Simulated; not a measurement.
# Al2O3 (R-3c): V_O, q = −1

Aim: the structure, spin and electronic states of V_O in Al2O3 (R-3c) with charge −1. The model is a cell of 80 host atoms with 1 O taken out.

Calculated with an electronic-structure code; plane-wave PAW DFT, PBEsol and r2SCAN; relaxation and single points of a defect supercell at fixed charge in a uniform background.

Report form: the programs' logs are mostly left out.

## (1) Set-up

The cell holds 79 atoms: 32 Al and 47 O. Its edges and angles: a = 10.278 Å, b = 10.278 Å, c = 10.278 Å, α = 55.3°, β = 55.3°, γ = 55.3°. It derives from Al2O3 (space group R-3c). Nearest the centre at fractional (0.625, 0.278, 0.472): Al2 at 1.86 Å, Al41 at 1.86 Å, Al52 at 1.97 Å, Al53 at 1.97 Å, O16 at 2.53 Å, O79 at 2.53 Å, O18 at 2.62 Å, O57 at 2.62 Å. The cell carries charge −1.

Coordinates:

Known beforehand: the electronic dielectric constant, (3.29, 3.29, 3.26), and the static one, (9.66, 9.66, 11.75), from a response run on this crystal (DFPT, PBEsol) at that run's own cell.

The cell's shortest repeat is 9.5 Å.

Spin is on, and the cell's moment is fixed at 1 μB.

## (2) Relaxation, PBEsol

Random displacements of about 0.05 Å break the site symmetry at the start, so that the relaxation can reach a distorted minimum if there is one. Forces are taken at one point at (¼, ¼, ¼). The cell holds 1 electron more than the neutral one, with a uniform background that keeps it neutral on the whole. The electron count is odd, so at least one spin is unpaired; this run locks the moment at 1 μB.

Input file qm1_M1.relax/input.yaml:

```yaml
crystal:
  lattice:
    - [2.38665266, 1.37793456, 4.33762254]
    - [-2.38665266, 1.37793456, 4.33762254]
    - [0.0, -2.75586912, 4.33762254]
  atoms:
    - { symbol: Al, position: [0.6479532, 0.6479532, 0.6479532] }
    - { symbol: Al, position: [0.8520468, 0.8520468, 0.8520468] }
    - { symbol: Al, position: [0.1479532, 0.1479532, 0.1479532] }
    - { symbol: Al, position: [0.3520468, 0.3520468, 0.3520468] }
    - { symbol: O, position: [0.44416831, 0.05583169, 0.75] }
    - { symbol: O, position: [0.94416831, 0.25, 0.55583169] }
    - { symbol: O, position: [0.05583169, 0.75, 0.44416831] }
    - { symbol: O, position: [0.75, 0.44416831, 0.05583169] }
    - { symbol: O, position: [0.25, 0.55583169, 0.94416831] }
    - { symbol: O, position: [0.55583169, 0.94416831, 0.25] }
  supercell: [2, 2, 2]
  defects: [{ vacancy: 48 }]
total_charge: -1
basis:
  ecutwfc: 420
  xc_grid: 2
hamiltonian:
  xc: pbesol
  pseudopotentials: { kind: paw, paw: { folder: soft_1 }, xc_functional: pbe }
kpoints:
  mp_grid: { grid: [1, 1, 1], shift: [0.25, 0.25, 0.25] }
magnetization:
  spin_polarized: true
  initial_magnetization: 1
  spin_locking: { lock_magnetization: hard }
scf:
  occupations: { method: fixed }
  max_iter: 100
output:
  forces: true
  charged_corrections: { epsilon: [3.29, 3.29, 3.26], static_epsilon: [9.66, 9.66, 11.75] }
relax:
  f_tol: 0.02
  max_steps: 80
  random_displacement: { amplitude: 0.05, seed: 6125 }
checkpoint:
  write: "../qm1_M1.relax.run"
  compress: false
  write_wavefunctions: true
  write_every: 100000
```

Started as:

```sh
$ dft run input.yaml --threads 4 --pin off --max-ram 7536MiB --backend cpu --events-out ev --progress --plain --runs-dir out
```

Elapsed: 81 s, on 4 threads of Arm Neoverse V1, shared host; peak memory 2.2 GiB; 5.3 min of CPU time.

Relaxation path:

```
step  energy less that of the first step (eV)  largest force component (eV/Å)
   1                                   0.0000                          1.5302
   2                                  -1.0529                          1.0546
   3                                  -1.8009                          0.1115
   4                                  -1.8074                          0.0242
   5                                  -1.8076                          0.0108
```

The atoms that moved most (Å, from the sites as typed, ahead of the random displacement, the mean shift of all atoms taken out):

| atom | dx | dy | dz | length |
| --- | --- | --- | --- | --- |
| Al2 | 0.097 | 0.001 | 0.053 | 0.110 |
| Al41 | -0.049 | -0.083 | -0.053 | 0.110 |
| Al33 | 0.021 | 0.017 | -0.004 | 0.027 |
| Al4 | -0.025 | -0.009 | 0.004 | 0.027 |
| O79 | -0.017 | 0.012 | -0.003 | 0.021 |
| O16 | -0.002 | 0.020 | 0.003 | 0.021 |
| O18 | 0.006 | -0.008 | -0.014 | 0.018 |
| O57 | 0.004 | -0.010 | 0.014 | 0.018 |

The largest force component ends at 0.0108 eV/Å, within the tolerance of 0.02 eV/Å. The energy fell by 1.81 eV, counted from the randomly displaced start.

The atoms nearest to the centre after the run:

```csv
atom,distance (Å)
Al2,1.748
Al41,1.757
Al52,1.974
Al53,1.985
O16,2.507
O79,2.508
O18,2.630
O57,2.644
```

## (3) Single point

The relaxed structure is kept and the sampling changed to a 2×2×2 shifted mesh. This run also reports how far each state near the gap is spread, and the spin density at the nuclei.

The sampling is now a 2×2×2 shifted mesh.

Input file qm1_M1.point/input.yaml:

```yaml
crystal:
  checkpoint: "../qm1_M1.relax.run"
  host: checkpoint
total_charge: -1
basis:
  ecutwfc: 420
  xc_grid: 2
hamiltonian:
  xc: pbesol
  pseudopotentials: { kind: paw, paw: { folder: soft_1 }, xc_functional: pbe }
kpoints:
  mp_grid: { grid: [2, 2, 2], shift: [0.5, 0.5, 0.5] }
magnetization:
  spin_polarized: true
  initial_magnetization: 1
  spin_locking: { lock_magnetization: hard }
scf:
  occupations: { method: fermi_dirac, width: 0.01 }
  max_iter: 100
output:
  forces: true
  eigenvalues: true
  charged_corrections:
    epsilon: [3.29, 3.29, 3.26]
    static_epsilon: [9.66, 9.66, 11.75]
    defect_position: [0.625, 0.277916, 0.472084]
  eigenstates: { localisation: true }
  populations: true
  efg: {}
checkpoint:
  read: "../qm1_M1.relax.run"
  write: "../qm1_M1.point.run"
  compress: false
  write_wavefunctions: false
  write_every: 100000
```

It took 2.4 min on 4 threads; peak memory 3.8 GiB; 9.4 min of CPU time.

Under PBEsol at a 2×2×2 shifted mesh the largest force component on this structure is 0.48 eV/Å, so it isn't at rest in these settings.

From eigenstates.tsv, first k-point; energies on the run's zero. The participation number counts the atoms that a state is spread over, of 79; bands count from 0.

```
spin  band  energy (eV)  occupation  participation  largest share on  share
down   183        7.141        1.00           37.1               O20   0.06
down   184        7.154        1.00           46.7                O7   0.04
down   185        7.155        1.00           34.9               O25   0.07
down   186        7.294        1.00           43.1               O20   0.04
down   187        7.344        1.00           40.6               O26   0.05
down   188       10.116        1.00            9.3               Al2   0.20
down   189       13.857        0.00           75.7              Al52   0.02
down   190       14.782        0.00           17.7              Al41   0.12
down   191       15.014        0.00           13.0               Al2   0.13
down   192       15.192        0.00           19.5               Al2   0.13
down   193       15.596        0.00           49.7              Al52   0.06
  up   184        7.142        1.00           38.3                O7   0.05
  up   185        7.143        1.00           37.8               O25   0.06
  up   186        7.282        1.00           43.5               O20   0.04
  up   187        7.332        1.00           40.8               O26   0.05
  up   188        9.915        1.00            9.4               Al2   0.20
  up   189       13.809        1.00           74.3               Al2   0.02
  up   190       14.573        0.00           14.0              Al41   0.15
  up   191       14.821        0.00           12.3               Al2   0.13
  up   192       15.050        0.00           23.2               Al2   0.11
  up   193       15.524        0.00           55.7              Al52   0.05
  up   194       16.270        0.00           63.8              Al12   0.02
```

Löwdin populations of the atoms near the centre, and their excess over far atoms of the same element, which can also hold differences between inequivalent host sites (the log counts sites from 0):

```csv
atom,distance from the centre (Å),electrons,excess
Al2,1.75,2.062,0.299
Al41,1.76,2.062,0.299
Al52,1.97,1.905,0.143
Al53,1.98,1.905,0.143
O16,2.51,6.780,0.001
O79,2.51,6.780,0.001
O18,2.63,6.783,0.004
O57,2.64,6.783,0.004
```

The atoms' spheres hold 0.40 of the 1 μB, none over 0.03 μB.

Contact couplings A = (2/3) μ0 ge μB gN μN ρs / (2S h), for each element's most abundant magnetic isotope:

```csv
atom,isotope,distance from the centre (Å),contact spin density (e/Å³),A (MHz)
Al41,27Al,1.76,2.13,367.8
Al2,27Al,1.75,2.12,366.9
Al52,27Al,1.97,0.783,135.2
Al53,27Al,1.98,0.779,134.6
Al14,27Al,4.33,0.487,84.1
Al13,27Al,4.35,0.486,84.0
Al70,27Al,4.17,0.485,83.7
Al32,27Al,4.17,0.484,83.7
O18,17O,2.63,0.891,-80.0
O57,17O,2.64,0.890,-79.9
```

## (4) Single point, r2SCAN

r2SCAN on the same structure is run to see how far the result rests on the functional, though not on the errors that semilocal functionals share; the sampling changes too, to one point at (¼, ¼, ¼), so differences hold both changes.

The sampling is now one point at (¼, ¼, ¼).

Input file qm1_M1.r2scan/input.yaml:

```yaml
crystal:
  checkpoint: "../qm1_M1.relax.run"
  host: checkpoint
total_charge: -1
basis:
  ecutwfc: 500
  xc_grid: 2
hamiltonian:
  xc: r2scan
  pseudopotentials: { kind: paw, paw: { folder: soft_1 } }
kpoints:
  mp_grid: { grid: [1, 1, 1], shift: [0.25, 0.25, 0.25] }
magnetization:
  spin_polarized: true
  initial_magnetization: 1
  spin_locking: { lock_magnetization: hard }
scf:
  occupations: { method: fermi_dirac, width: 0.01 }
  max_iter: 100
output:
  forces: true
  eigenvalues: true
  charged_corrections:
    epsilon: [3.29, 3.29, 3.26]
    static_epsilon: [9.66, 9.66, 11.75]
    defect_position: [0.625, 0.277916, 0.472084]
checkpoint:
  write: "../qm1_M1.r2scan.run"
  compress: false
  write_wavefunctions: false
  write_every: 100000
```

It took 74 s on 4 threads; peak memory 2.7 GiB.

Under r2SCAN at one point at (¼, ¼, ¼) the largest force component on this structure is 0.37 eV/Å, so it isn't at rest in these settings. Filled and empty levels lie 0.15 eV apart, against 0.07 eV under PBEsol at the same k-points.

The atoms' spheres hold 0.41 of the 1 μB, none over 0.02 μB.

From the caveats of place-levels on the PBEsol run of this state at a 2×2×2 shifted mesh, each cut to its opening words:

- charge −1 (1 μB): it parts from the run at its places by a charge that spreads by about 2.3 Å along one vector (1.4 Å or more is wide), by its potential at epsilon [3.29, 3.29, [...]
- charge −1 (1 μB): a band-filling correction moves a carrier to the host's band edge, which changes its energy by -0.881 eV
- charge −1 (1 μB): the host's ions (past the first shell or, of a walk that freed a part, those that it held) aren't shown at rest: they stand up to 0.027 Å off their sites, 0.08 [...]
- charge −1 (1 μB): its moments are held at its close (magnetization.spin_locking), by a field of 0.202 eV a Bohr magneton, and its energy and levels are of the state that this [...]

## (5) Results

```
charge                                                                 : −1
total moment                                                           : 1.00 μB, locked in the input
energy gained in the first finished relaxation of this state as set up : 1.81 eV, from the randomly displaced start
largest displacement from the ideal sites (PBEsol)                     : 0.11 Å
atoms nearest to the centre (PBEsol)                                   : Al 1.75, Al 1.76, Al 1.97, Al 1.98, O 2.51, O 2.51 Å
states at the filling edge                                             : highest filled above lowest empty
```

What this shows: At charge −1 the cell relaxes by 1.81 eV from its start (a figure that depends in part on that start) in its first finished relaxation; after the last one (PBEsol) atoms stand up to 0.11 Å from the ideal sites. place-levels (PBEsol) holds charge −1 at 1 μB, and puts (0/−1) at 6.04 eV (with band filling) above the valence top, with a gap of 6.04 eV. The energy fell by 1.808 eV from the randomly displaced start; against the sites as typed, Al2 ends farthest off, by 0.11 Å, once the mean shift is taken out. Under PBEsol at a 2×2×2 shifted mesh the largest force component on this structure is 0.48 eV/Å, so it isn't at rest in these settings. Against a neutral run at the same places, place-levels reads the difference in charge as wide (2.28 Å where it is widest against the cell, wide from 1.36 Å); the carrier so read can be that of either run. Under PBEsol at a 2×2×2 shifted mesh, the highest filled level lies above the lowest empty one, over k-points or spin channels, under a smearing of 0.01 eV. Under PBEsol at a 2×2×2 shifted mesh, the place-levels run that reads this state adds a band-filling term of -0.88 eV, which it does where it finds carriers beyond a band edge of the host. Under PBEsol the spin or a carrier reads as spread out; as far as it is, those hyperfine couplings shrink as the cell grows and aren't those of a centre alone. Under r2SCAN at one point at (¼, ¼, ¼), the place-levels run that reads this state adds a band-filling term of -0.46 eV, which it does where it finds carriers beyond a band edge of the host. Keep in mind: PBEsol makes the gap too small and tends to spread out bound carriers; force components of up to 0.48 eV/Å remain in a run at the final settings.

[Logs are printed without paths, hosts, clocks, repeated set-up lines and the standing remarks that a program may print on its own settings, such as how far it seeks lower states.]

[Hosts, paths, dates, database ids (printed as entryN), source tags and the programs' standing remarks are cut or masked in the printed files.]

[A defect's name tells the site on which it was built; relaxed atoms can leave that site.]

[For some hosts the program warned that the k-mesh of the response run may be too coarse for force constants and the static dielectric constant; such warnings are not shown here.]
